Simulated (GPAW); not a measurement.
## A GW chain in GPAW: RbO (Immm)

Aim: the G0W0 gap of RbO (Immm) on LDA, step by step.

Method: LDA and many-body steps on it, plane waves, in GPAW 26.7.0.

This is a report of a sequence of runs, with most program output left out.

The database entry behind the starting cell has ideal inner coordinates that were not refined, so it need not match the best structure at ambient conditions.

## Step 1: Set-up

The structure is orthorhombic, space group Immm (No. 71). Conventional cell: a = 4.201 Å, b = 5.983 Å, c = 7.075 Å, α = 90.00°, β = 90.00°, γ = 90.00°. Nearest to Rb lie 6 O at 2.85 to 2.86 Å. O has 1 O at 1.50 Å and 6 Rb at 2.85 to 2.86 Å nearest. Farther neighbours and most contacts between anions are not listed.

The cell and positions come from the Crystallography Open Database and are kept as given unless a step says otherwise.

## Step 2: Ground state

This step: GPAW 26.7.0; DFT, LDA, plane waves, PAW.

The ground-state density comes first.

Input file run.py:

```python
import json
import numpy as np
from gpaw.mpi import world
from ase import Atoms
from gpaw import GPAW, PW, FermiDirac

atoms = Atoms(['Rb', 'Rb', 'O', 'O'],
    cell=[[-2.1005000000, 2.9915000000, 3.5375000000],
      [2.1005000000, -2.9915000000, 3.5375000000],
      [2.1005000000, 2.9915000000, -3.5375000000]],
    scaled_positions=[[0.7500000000, 0.7500000000, 0.0000000000],
      [0.2500000000, 0.2500000000, 0.0000000000],
      [0.6250000000, 0.0000000000, 0.6250000000],
      [0.3750000000, 0.0000000000, 0.3750000000]],
    pbc=(True, True, True))
calc = GPAW(mode=PW(600),
    xc='LDA',
    kpts={'size': (8, 8, 8), 'gamma': True},
    occupations=FermiDirac(0.001),
    nbands=-8,
    convergence={'density': 1e-6, 'bands': -3},
    maxiter=100,
    txt='gs.txt')
atoms.calc = calc
res = {'energy': atoms.get_potential_energy()}
kpts = calc.get_ibz_k_points()
res['kpts'] = kpts
res['eigenvalues'] = [calc.get_eigenvalues(kpt=k) for k in range(len(kpts))]
res['n_electrons'] = calc.get_number_of_electrons()
calc.write('gs.gpw')

if world.rank == 0:
    with open('result.json', 'w') as f:
        json.dump(res, f, default=lambda x: x.tolist())
```

On the command line:

```
mpirun -n 4 gpaw python run.py
```

Wall time 33 s (4 MPI ranks of Arm Neoverse V2, shared host); peak memory 0.87 GiB; 2.2 min of CPU time.

Numbers from this step:

| Item | Value |
| --- | --- |
| total energy | -18.12 eV |
| gap | 1.522 eV |
| k of the valence top | 0, 0, 0 |
| k of the conduction bottom | 0.125, -0.125, 0.125 |
| least direct gap | 1.615 eV |

The gap is indirect, with the least direct gap 0.09 eV higher.

## Step 3: Empty states on the mesh, 4×4×4 mesh, 154 bands

The sums over transitions need many empty states on a uniform mesh; this step solves for them.

Input file run.py:

```python
import json
import numpy as np
from gpaw.mpi import world
from gpaw import GPAW

calc = GPAW('gs.gpw').fixed_density(kpts={'size': (4, 4, 4), 'gamma': True},
    nbands=179,
    convergence={'bands': 154},
    txt='nscf.txt')
calc.write('full.gpw', mode='all')
res = {}
kpts = calc.get_ibz_k_points()
res['kpts'] = kpts
res['eigenvalues'] = [calc.get_eigenvalues(kpt=k) for k in range(len(kpts))]
res['n_electrons'] = calc.get_number_of_electrons()

if world.rank == 0:
    with open('result.json', 'w') as f:
        json.dump(res, f, default=lambda x: x.tolist())
```

On the command line:

```
mpirun -n 4 gpaw python run.py
```

Run time: 74 s. Hardware: 4 MPI ranks; peak memory 1 GiB.

This step gave:

| Quantity | Value |
| --- | --- |
| gap | 1.615 eV |
| k of the valence top | 0, 0, 0 |
| k of the conduction bottom | 0, 0, 0 |
| least direct gap | 1.615 eV |
| k points computed | 18 |
| lowest point of the top converged band, above the valence top | 70.7610 eV |

On this mesh the gap is 1.615 eV. The earlier step found 1.522 eV, so this mesh misses an edge.

## Step 4: Screening and self-energy, 4×4×4 mesh, 67 bands, screening to 48 eV

Now the one-shot GW correction: screening in the RPA, then the self-energy of the levels asked for.

This step: G0W0 on LDA, plane waves, PAW.

Input file run.py:

```python
import json
import numpy as np
from gpaw.mpi import world
from gpaw.response.g0w0 import G0W0

gw = G0W0('full.gpw',
    filename='gw',
    kpts=[0],
    bands=(13, 17),
    ecut=48,
    nbands=67,
    integrate_gamma='WS',
    ppa=True)
gw.calculate()
res = {mode: {k: v for k, v in r.items() if k != 'sigma_eskwn'}
       for mode, r in gw.all_results.items()}

if world.rank == 0:
    with open('result.json', 'w') as f:
        json.dump(res, f, default=lambda x: x.tolist())
```

On the command line:

```
mpirun -n 4 gpaw python run.py
```

Wall time 57 s (4 MPI ranks); peak memory 1.4 GiB; 3.8 min of CPU time.

Numbers from this step:

| Property | Result |
| --- | --- |
| G0W0 gap on the points computed | 3.554 eV |
| least direct G0W0 gap on the computed points | 3.554 eV |
| Z at the valence top | 0.7914 |
| Z at the conduction bottom | 0.8695 |
| starting gap on the mesh | 1.615 eV |
| k of the valence top | 0, 0, 0 |
| k of the conduction bottom | 0, 0, 0 |

The gap on the mesh goes from 1.61 eV to 3.55 eV, a correction of +1.94 eV. The start differs from the 1.52 eV found before because the two sample other k points.

Limits: finite bands, cutoff and mesh; no spin-orbit coupling. v1 is the top filled band, c1 the lowest empty one. The levels before and after the correction (eV, zero at the valence-band top of each column):

```csv
,conduction bottom,valence top
Kohn-Sham,1.61,0.00
G0W0,3.55,0.00
```

```csv
,level,energy (eV)
Kohn-Sham,Γ v2,-0.536
Kohn-Sham,Γ v1,0.000
Kohn-Sham,Γ c1,1.615
Kohn-Sham,Γ c2,2.972
G0W0,Γ v2,-0.597
G0W0,Γ v1,0.000
G0W0,Γ c1,3.554
G0W0,Γ c2,5.804
```

## Step 5: Where the time went

Times are wall times on 4 MPI ranks of Arm Neoverse V2, shared host, good to a factor of about two.

```csv
step,time,share,memory (GiB)
ground state,33 s,20 %,0.87
empty states on the mesh,74 s,45 %,1.0
screening and self-energy,57 s,35 %,1.4
```

## Step 6: Outcome

```json
{"LDA gap": "1.52 eV, indirect", "G0W0 gap on the mesh": "3.55 eV", "G0W0 gap over the zone (rigid shift)": "3.46 eV", "GW settings": "4×4×4 mesh, 67 bands, screening to 48 eV, Godby-Needs plasmon pole", "known limits": "not at the basis limit; no spin-orbit coupling"}
```

**Reading.** G0W0 moves the gap on the mesh from 1.61 eV to 3.55 eV (+1.94 eV), with Z of 0.79 and 0.87 at the edges. The mesh misses the band edges by 0.09 eV in all; a rigid shift gives 3.46 eV for the zone. Only 1 of the mesh's irreducible points was corrected, so a valley elsewhere could overtake. Bands and cutoff are finite, so the gap is not at the basis limit. The miss can reach some tenths of an eV and take either sign; the mesh is an error of its own. These stock PAW sets were not made for GW. In the G0W0 run levels were corrected at 1 k point alone, so a gap called «on the mesh» is the least over those, and an edge elsewhere would be missed. A denser mesh or path gives a starting gap of 1.52 eV: the GW mesh misses a band edge, so its gaps are not the fundamental one. The many-body steps are scalar-relativistic: spin-orbit coupling is not in them.

[Paths, hosts, dates, memory and timing lines, banners, echoed tables and standing remarks are left out of the program output.]

[Logs are printed without paths, hosts, clocks, repeated set-up lines and the standing remarks that a program may print on its own settings, such as how far it seeks lower states.]

[Runs of the session that timed out or met a known fault of the program may be left out.]

[Hosts, paths, dates, database ids (printed as entryN), source tags and the programs' standing remarks are cut or masked in the printed files.]
